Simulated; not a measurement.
# Debugging a many-body input for SrZrS3 (Pnma)

What is wrong with this input for SrZrS3 (Pnma)?

Program: an electronic-structure code. Level of theory: G0W0 on LDA, plane waves, PAW. Results are calculated unless marked as measured.

## Step 1: The starting structure

Symmetry: Pnma, No. 62, orthorhombic system. The conventional cell has a = 8.504 Å, b = 3.820 Å, c = 13.917 Å, α = 90.00°, β = 90.00°, γ = 90.00°. Sr has 9 S at 3.03 to 3.75 Å nearest. Nearest to Zr lie 6 S at 2.45 to 2.62 Å. S has 2 Zr at 2.56 Å and 3 Sr at 3.11 to 3.35 Å nearest. Nearest to S lie 1 Zr at 2.45 Å and 4 Sr at 3.03 to 3.08 Å. Nearest to S lie 3 Zr at 2.58 to 2.62 Å and 2 Sr at 3.05 to 3.75 Å. Farther neighbours and most contacts between anions are not listed.

Geometry: measured lattice cell, ions relaxed with LDA; the structure entry is the Materials Project's. The runs that relaxed it are not among those shown. The default PAW set here is soft_2. Its files were made with PBE.

## Step 2: First try

The input, input.yaml:

```yaml
crystal:
  lattice:
    - [8.504, 0.0, 0.0]
    - [0.0, 3.82, 0.0]
    - [0.0, 0.0, 13.917]
  atoms:
    - { symbol: Sr, position: [0.0639569214, 0.25, 0.1809669381] }
    - { symbol: Sr, position: [0.9360430786, 0.75, 0.8190330619] }
    - { symbol: Sr, position: [0.5639569214, 0.25, 0.3190330619] }
    - { symbol: Sr, position: [0.4360430786, 0.75, 0.6809669381] }
    - { symbol: Zr, position: [0.6733195084, 0.75, 0.0554089722] }
    - { symbol: Zr, position: [0.1733195084, 0.75, 0.4445910278] }
    - { symbol: Zr, position: [0.8266804916, 0.25, 0.5554089722] }
    - { symbol: Zr, position: [0.3266804916, 0.25, 0.9445910278] }
    - { symbol: S, position: [0.6626735706, 0.75, 0.4842720894] }
    - { symbol: S, position: [0.2073511067, 0.25, 0.7845789573] }
    - { symbol: S, position: [0.4866046343, 0.25, 0.1053468156] }
    - { symbol: S, position: [0.9866046343, 0.25, 0.3946531844] }
    - { symbol: S, position: [0.3373264294, 0.25, 0.5157279106] }
    - { symbol: S, position: [0.0133953657, 0.75, 0.6053468156] }
    - { symbol: S, position: [0.1626735706, 0.75, 0.0157279106] }
    - { symbol: S, position: [0.7073511067, 0.25, 0.7154210427] }
    - { symbol: S, position: [0.2926488933, 0.75, 0.2845789573] }
    - { symbol: S, position: [0.7926488933, 0.75, 0.2154210427] }
    - { symbol: S, position: [0.8373264294, 0.25, 0.9842720894] }
    - { symbol: S, position: [0.5133953657, 0.75, 0.8946531844] }
kpoints:
  mp_grid: { grid: [2, 4, 2] }
hamiltonian:
  xc: lda
scf:
  occupations: { method: fixed }
gw:
  n_empty_bands: 734
  ecut_chi: 10
  qp_bands: [v4, c4]
  qp_kpoints: band_edges
  screening: { model: contour_deformation }
```

Launch:

```console
$ dft run input.yaml --threads 3 --pin off --max-ram 92160MiB --backend cuda --events-out ev --progress --plain --runs-dir out --devices 1 --max-vram 13GiB
```

Numbers of over 12 decimals in the logs are rounded to 6 here.

The program printed:

```text
GPUs: using 1 of 1 available (devices: 1).
Engine: dft, x86_64-unknown-linux-gnu
Pseudopotentials: kind: paw
Pseudopotential: Sr, paw, valence charge 10, recommended cutoff 420 eV (normal), Sr.paw
Pseudopotential: Zr, paw, valence charge 12, recommended cutoff 420 eV (normal), Zr.paw
Pseudopotential: S, paw, valence charge 6, recommended cutoff 420 eV (normal), S.paw
Functional definition: SPW92
  exchange = slater_x
  correlation = pw_c
device memory: the entry about to start is reckoned to put 5.2 GiB on a device that reports 39.0 GiB free (of which the cap on the GPU budget leaves the run 13.0 GiB)
GPU FFT provider: cuFFT
GPU libraries: cuBLAS 13.8.2, cuFFT 12.4.0, cuSOLVER 12.3.4
Crystal: 20 atoms, lattice volume = 452.098 Å³
Basis set: ecut = 420 eV, 8843 PW (Γ)
Bands: 100, of which v1, the nominal top of the filled ones, is band 80 counted from 1 (79 counted from 0)
Symmetry: 8 space group operations
Space group: Pnma (ITA 62), of the structure as read, at distance tolerance 7.7e-5 Å
k-points: 12 of 16
Non-local potential: Sr, projectors of the file, l = 0: 3, l = 1: 2, l = 2: 2
Non-local potential: Zr, projectors of the file, l = 0: 3, l = 1: 2, l = 2: 2, l = 3: 2
Non-local potential: S, projectors of the file, l = 0: 2, l = 1: 2, l = 2: 2
PAW form: soft (Blöchl's): semilocal exchange-correlation on the pseudo side does not see the compensation charge
PAW frozen core: Sr, regenerated for the run's functional, and the local potential with it (the file was generated under x = pbe(κ = 0.804, μ = 0.219515), c = pbe(β = 0.066725))
PAW frozen core: Zr, regenerated for the run's functional, and the local potential with it (the file was generated under x = pbe(κ = 0.804, μ = 0.219515), c = pbe(β = 0.066725))
PAW frozen core: S, regenerated for the run's functional, and the local potential with it (the file was generated under x = pbe(κ = 0.804, μ = 0.219515), c = pbe(β = 0.066725))
PAW one-centre angular grid: Sr, 110 points (default); XC on 64 Gauss nodes
PAW one-centre angular grid: Zr, 590 points (default); XC on 64 Gauss nodes
PAW one-centre angular grid: S, 110 points (default); XC on 64 Gauss nodes
Initial density: superposition of atomic densities (neutral atoms: chi_scale 0, normalization atom), corrected by the library's trained network
Initial wavefunctions: pseudopotential atomic-orbital guess
GPU buffer pool allocated for 155520 grid points (all kernels)
GPU transforms: local potential and band sums: pruned to the plane-wave sphere, on 60×25×96
Functional: x = slater, c = lda
SCF iter   1: F=—  HF=-40559.130774 eV  |F-HF|=—  |Δ(HF+E_count)|=         —  Δρ=6.08e-3  dr2=1.85e-1  ethr=1.77e-3  ⟨swp⟩=5.1  Hψ=4646  notcnv=0  defer=206
preconditioner: auto → Resta (q_TF=auto, 2.295 Å⁻¹)  ε∞=4.7  [insulator: Δε(μ)=0.291 eV  Ē_g=9.986 eV  n_scr=102 (ndim 8)  ℏωp=19.1 eV  f_vac=0.000  ε∞_Penn≈4.7]
SCF iter   2: F=—  HF=-40559.095128 eV  |F-HF|=—  |Δ(HF+E_count)|=   3.56e-2  Δρ=2.92e-3  dr2=3.42e-2  ethr=1.16e-4  ⟨swp⟩=2.0  Hψ=1812  notcnv=0  defer=212
SCF iter   3: F=—  HF=-40559.087646 eV  |F-HF|=—  |Δ(HF+E_count)|=   7.48e-3  Δρ=1.24e-3  dr2=7.04e-3  ethr=2.14e-5  ⟨swp⟩=3.0  Hψ=1478  notcnv=0  defer=212
SCF iter   4: F=—  HF=-40559.086049 eV  |F-HF|=—  |Δ(HF+E_count)|=   1.60e-3  Δρ=1.77e-4  dr2=1.58e-4  ethr=4.40e-6  ⟨swp⟩=2.1  Hψ=1512  notcnv=0  defer=212
SCF iter   5: F=—  HF=-40559.086030 eV  |F-HF|=—  |Δ(HF+E_count)|=   1.87e-5  Δρ=5.19e-5  dr2=1.91e-5  ethr=9.89e-8  ⟨swp⟩=2.0  Hψ=1967  notcnv=0  defer=202
SCF iter   6: F=—  HF=-40559.086028 eV  |F-HF|=—  |Δ(HF+E_count)|=   1.97e-6  Δρ=1.53e-5  dr2=1.59e-6  ethr=1.19e-8  ⟨swp⟩=2.0  Hψ=1569  notcnv=0  defer=192
SCF iter   7: F=—  HF=-40559.086028 eV  |F-HF|=—  |Δ(HF+E_count)|=   1.02e-7  Δρ=4.00e-6  dr2=1.43e-7  ethr=9.92e-10  ⟨swp⟩=2.0  Hψ=1557  notcnv=0  defer=192
[...]
Σ components = -40559.086028   (vs F -40559.086028, Δ=0.00e0)
--- Band table (eV; the first three rows and the last of 12) ---
  k-point 0: bands = [... 76 lower, 7.4701, 7.4813, 7.7069, 7.9304, 8.3034, 8.6335, 9.2471, 9.3003, ... 16 higher]
  k-point 1: bands = [... 76 lower, 7.3305, 7.3305, 7.8108, 7.8108, 8.4491, 8.4491, 9.2904, 9.2904, ... 16 higher]
  k-point 2: bands = [... 76 lower, 6.7614, 6.9449, 7.0336, 7.1966, 9.3377, 9.3660, 9.7376, 9.7682, ... 16 higher]
  k-point 11: bands = [... 76 lower, 6.7582, 6.7582, 6.7582, 6.7582, 9.4588, 9.4588, 9.4588, 9.4588, ... 16 higher]
--- G₀W₀: contour deformation, 8 samples at zero and on the imaginary axis and 1 off it, 16 q-points, 734 empty bands' worth ---
  eigenvalues of the whole cell's RPA ε∞ on this k-mesh (on a slab, of 1 + 4πα/V) = 8.1644, 8.3597, 11.7995; static W/v taken at q = 0 is 0.098845
  band pass: the eigensolver left bands unlocked in 1 slot; of largest residual, k=7: 1 band unlocked, the lowest band 818 (counted from 1), max residual 8.44e-5 eV over all its bands; `*` marks the rows of those k-points, and any row can be off: every row's sums read bands of every k-point
  bands read: the sum over 814 bands ends inside a degenerate multiplet in 2 slots, whose members it reads at an even weight; the widest, k=10: bands 813 to 816 (counted from 1) at 2/4 each
  gw.qp_kpoints: band_edges: 9 of 12 stored k-points solved, in 1 pass; an edge of the gap read off the rows below is read off those points alone
    valence top: of the k-points left out ik 2 came nearest to being solved in a further pass, in band 80 (counted from 1, as in the quasiparticle table): it holds the edge there only if its correction is more favourable than any solved in that band by at least 0.734 eV; those differ by 0.161 eV
    conduction bottom: of the k-points left out ik 2 came nearest to being solved in a further pass, in band 81 (counted from 1, as in the quasiparticle table): it holds the edge there only if its correction is more favourable than any solved in that band by at least 1.034 eV; those differ by 0.205 eV
    ik  band        ε_KS         Σx   Σc(E_QP)       V_xc       Z   E_QP_lin       E_QP  E_QP is
     0    77      7.4701   -18.1183     2.4238   -15.9080  0.7973     7.6829     7.6837  root
     0    78      7.4813   -17.8994     2.2613   -15.8857  0.7990     7.7279     7.7289  root
     0    79      7.7069   -17.7112     2.3519   -15.6203  0.7944     7.9667     7.9679  root
     0    80      7.9304   -18.0322     2.2871   -16.0246  0.7989     8.2086     8.2099  root
     0    81      8.3034    -8.6500    -3.4870   -13.5006  0.7973     9.7092     9.6670  root
     0    82      8.6335    -9.6807    -3.4833   -14.5686  0.7911    10.0821    10.0382  root
     0    83      9.2471    -9.7541    -4.0895   -15.4878  0.7816    10.9662    10.8913  root
     0    84      9.3003    -9.9626    -4.0947   -15.7064  0.7804    11.0241    10.9494  root
     1    77      7.3305   -18.0778     2.4586   -15.8209  0.7958     7.5315     7.5322  root
     1    78      7.3305   -18.0778     2.4586   -15.8209  0.7958     7.5315     7.5322  root
     1    79      7.8108   -17.8220     2.2963   -15.8032  0.7967     8.0870     8.0883  root
     1    80      7.8108   -17.8220     2.2963   -15.8032  0.7967     8.0870     8.0883  root
     1    81      8.4491    -9.0693    -3.5023   -13.9613  0.7948     9.8820     9.8389  root
     1    82      8.4491    -9.0693    -3.5023   -13.9613  0.7948     9.8820     9.8389  root
[...]
7    77      7.0888   -17.7915     2.5394   -15.4254  0.7908     7.2615     7.2621  root *
     7    78      7.0888   -17.7915     2.5394   -15.4254  0.7908     7.2615     7.2621  root *
     7    79      7.3289   -18.1595     2.4681   -15.8751  0.7962     7.5119     7.5125  root *
     7    80      7.3289   -18.1595     2.4681   -15.8751  0.7962     7.5119     7.5125  root *
     7    81      8.8835    -9.5710    -3.7826   -14.8737  0.7878    10.4598    10.4037  root *
     7    82      8.8835    -9.5710    -3.7826   -14.8737  0.7878    10.4598    10.4037  root *
     7    83      8.9055    -9.4677    -3.7871   -14.7633  0.7890    10.4730    10.4140  root *
     7    84      8.9055    -9.4677    -3.7871   -14.7633  0.7890    10.4730    10.4140  root *
[...]
11    80      6.7582   -17.7226     2.6982   -15.1430  0.7852     6.8765     6.8769  root
    11    81      9.4588   -10.0044    -3.7685   -15.3110  0.7882    11.0606    10.9969  root
    11    82      9.4588   -10.0044    -3.7685   -15.3110  0.7882    11.0606    10.9969  root
    11    83      9.4588   -10.0044    -3.7685   -15.3110  0.7882    11.0606    10.9969  root
    11    84      9.4588   -10.0044    -3.7685   -15.3110  0.7882    11.0606    10.9969  root
[key lines of the parts left out:]
SCF converged after 8 iterations
Free energy (F): -40559.086028 eV
Fermi energy:    7.930450 eV
```

Run time: 1.9 min. Hardware: 1 × NVIDIA H100 80GB HBM3 (shared by 6 runs) with 3 threads of AMD EPYC 7R13 (Zen 3), shared host; peak memory 3.2 GiB; 3.6 min of CPU time.

Reading the cycles: dr2 is the Hartree energy of the density residual (eV), the measure of convergence; HF is the Harris–Foulkes estimate of the energy, which meets the free energy F at convergence.

**Diagnosis.**

The run ended normally, though the input holds a fault or crude settings.

The fault: screening cutoff of 10 eV. Nearly all local fields and short-range correlation are left out.

It printed a gap of 1.46 eV, which is an artefact of the settings.

## Step 3: A better input

Now the one-shot GW correction: screening in the RPA, then the self-energy of the levels asked for.

Edit input.yaml of step 2 so:

```diff
@@ -33,4 +33,4 @@
 gw:
-  n_empty_bands: 734
-  ecut_chi: 10
+  n_empty_bands: 627
+  ecut_chi: 72
   qp_bands: [v4, c4]
```

The program printed:

```text
GPUs: using 1 of 1 available (devices: 1).
[...]
GPU FFT provider: cuFFT
GPU libraries: cuBLAS 13.8.2, cuFFT 12.4.0, cuSOLVER 12.3.4
Crystal: 20 atoms, lattice volume = 452.098 Å³
Basis set: ecut = 420 eV, 8843 PW (Γ)
Bands: 100, of which v1, the nominal top of the filled ones, is band 80 counted from 1 (79 counted from 0)
[... 1 set-up line as in the run before ...]
[...]
k-points: 12 of 16
[...]
GPU buffer pool allocated for 155520 grid points (all kernels)
[...]
SCF iter   1: F=—  HF=-40559.130774 eV  |F-HF|=—  |Δ(HF+E_count)|=         —  Δρ=6.08e-3  dr2=1.85e-1  ethr=1.77e-3  ⟨swp⟩=5.1  Hψ=4646  notcnv=0  defer=206
[...]
SCF iter   8: F=-40559.086028 eV  HF=-40559.086028 eV  |F-HF|=4.31e-9  |Δ(HF+E_count)|=   1.31e-8  Δρ=1.33e-6  dr2=1.01e-8  ethr=6.25e-11  ⟨swp⟩=14.8  Hψ=6383  notcnv=0
SCF 1 converged in 8 iterations: F = -40559.086028 eV  dr2 = 1.01e-8
[...]
0    77      7.4701   -18.1183     2.0627   -15.9080  0.7450     7.3222     7.3226  root
     0    78      7.4813   -17.8994     1.9090   -15.8857  0.7490     7.3765     7.3767  root
     0    79      7.7069   -17.7112     1.9870   -15.6203  0.7398     7.6028     7.6030  root
     0    80      7.9304   -18.0322     1.9235   -16.0246  0.7440     7.8462     7.8464  root
     0    81      8.3034    -8.6500    -4.0859   -13.5006  0.7640     9.0803     9.0680  root
     0    82      8.6335    -9.6807    -4.1172   -14.5686  0.7524     9.4172     9.4042  root
     0    83      9.2471    -9.7541    -4.8327   -15.4878  0.7402    10.1695    10.1480  root
     0    84      9.3003    -9.9626    -4.8359   -15.7064  0.7379    10.2281    10.2082  root
[...]
11    81      9.4588   -10.0044    -4.4507   -15.3110  0.7479    10.3348    10.3146  root
    11    82      9.4588   -10.0044    -4.4507   -15.3110  0.7479    10.3348    10.3146  root
    11    83      9.4588   -10.0044    -4.4507   -15.3110  0.7479    10.3348    10.3146  root
    11    84      9.4588   -10.0044    -4.4507   -15.3110  0.7479    10.3348    10.3146  root
[key lines of the parts left out:]
SCF converged after 8 iterations
Free energy (F): -40559.086028 eV
Fermi energy:    7.930450 eV
```

The job ended after 94 s (1 × NVIDIA H100 80GB HBM3 (shared by 6 runs) with 3 threads; peak memory 3.5 GiB).

This step gave:

```
bands summed                                 : 707
RPA ε∞ on this mesh (eigenvalues)            : 7.171, 7.464, 10.57
plane waves in the screening matrix          : 641
q-points in the mesh                         : 16
G0W0 gap on the mesh                         : 1.222 eV
k of the valence top                         : 0, 0, 0
k of the conduction bottom                   : 0, 0, 0
starting gap on the mesh                     : 0.3730 eV
Z at the valence top                         : 0.7440
Z at the conduction bottom                   : 0.7640
least direct G0W0 gap on the computed points : 1.222 eV
```

The gap on the mesh goes from 0.37 eV to 1.22 eV, a correction of +0.85 eV. Between the two edge states, bare exchange in place of the xc potential would open the gap by 6.86 eV, and correlation takes back 6.01 eV.

## Step 4: Outcome

```yaml
first_try: converged after 1.9 min
better_run: G0W0 gap on the mesh 1.22 eV (2×4×2 mesh, 627 empty bands, screening to 72 eV)
```

The second run differs in: empty bands and screening cutoff (eV). Bands and cutoff are finite, so the gap is not at the basis limit. The miss can reach some tenths of an eV and take either sign; the mesh is an error of its own. The 2×4×2 mesh is coarse for this cell (its supercell is 15 Å along the shortest edge). The RPA ε∞ on it, from the LDA start, is 7.17, 7.46 and 10.57; such meshes misread the long-range screening, most where the gap is narrow. The many-body steps are scalar-relativistic: spin-orbit coupling is not in them.

[Paths, hosts, dates, memory and timing lines, banners, echoed tables and standing remarks are left out of the program output.]

[Logs are printed without paths, hosts, clocks, repeated set-up lines and the standing remarks that a program may print on its own settings, such as how far it seeks lower states.]

[Runs of the session that timed out or met a known fault of the program may be left out.]

[Cells called generated may have been cut or substituted from an entry of the Crystallography Open Database or the Materials Project.]

[Hosts, paths, dates, database ids (printed as entryN), source tags and the programs' standing remarks are cut or masked in the printed files.]
